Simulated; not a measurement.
In doubt: masses and optical values from hybrid runs of this build are listed as unsure (in some of the runs), which bears on the screening that GW takes from such a start.

The crystal is Sb2Ru (Pnnm).

```yaml
crystal:
  lattice:
    - [5.95140, 0.00000, 0.00000]
    - [0.00000, 6.67430, 0.00000]
    - [0.00000, 0.00000, 3.17900]
  atoms:
    - { symbol: Sb, position: [0.18120, 0.35900, 0.00000] }
    - { symbol: Sb, position: [0.81880, 0.64100, 0.00000] }
    - { symbol: Sb, position: [0.68120, 0.14100, 0.50000] }
    - { symbol: Sb, position: [0.31880, 0.85900, 0.50000] }
    - { symbol: Ru, position: [0.00000, 0.00000, 0.00000] }
    - { symbol: Ru, position: [0.50000, 0.50000, 0.50000] }
```

The cell and positions come from the Crystallography Open Database and are kept as given unless a step says otherwise. Spin-orbit coupling is left out unless a run names it.

Gaps computed with an electronic-structure code without a self-energy: HSE06 0.49 eV.

**Question.** What gap should G0W0 on HSE06 give (4×4×6 mesh, 750 empty bands, screening to 190 eV, hard PAW files)?

About 0.91 eV: on its mesh the run moves the gap from 0.63 eV by +0.28 eV. Bands and cutoff are finite, so the gap is not at the basis limit. The miss can reach some tenths of an eV and take either sign; the mesh is an error of its own. The 4×4×6 mesh is coarse for this cell (its supercell is 19 Å along the shortest edge). The RPA ε∞ on it, from the HSE06 start, is 13.49, 16.44 and 18.64; such meshes misread the long-range screening, most where the gap is narrow. The runs have no spin polarisation. For a closed low-spin shell that is the natural state; where a d or f shell is open it is a constraint, and the gap is then not the crystal's own. With d states at the gap, one-shot GW leans hard on its start. The many-body steps are scalar-relativistic: spin-orbit coupling is not in them.

Measured cost of the runs behind these results (HSE06, Sb2Ru, 6 atoms), all on 1 × NVIDIA H100 80GB HBM3 (shared by up to 3 runs) with 4 threads of AMD EPYC 7R13 (Zen 3), shared host:

| run | k-mesh | cutoff | empty bands | screening cutoff | frequencies | wall time |
| --- | --- | --- | --- | --- | --- | --- |
| SCF and bands | 4×2×4 | 420 eV | – | – | – | 20 s |
| G0W0 | 4×4×6 | 660 eV | 750 | 190 eV | contour deformation | 9.8 min |

[Paths, hosts, dates, memory and timing lines, banners, echoed tables and standing remarks are left out of the program output.]

[Logs are printed without paths, hosts, clocks, repeated set-up lines and the standing remarks that a program may print on its own settings, such as how far it seeks lower states.]

[Runs of the session that timed out or met a known fault of the program may be left out.]

[Cells called generated may have been cut or substituted from an entry of the Crystallography Open Database or the Materials Project.]

[Hosts, paths, dates, database ids (printed as entryN), source tags and the programs' standing remarks are cut or masked in the printed files.]
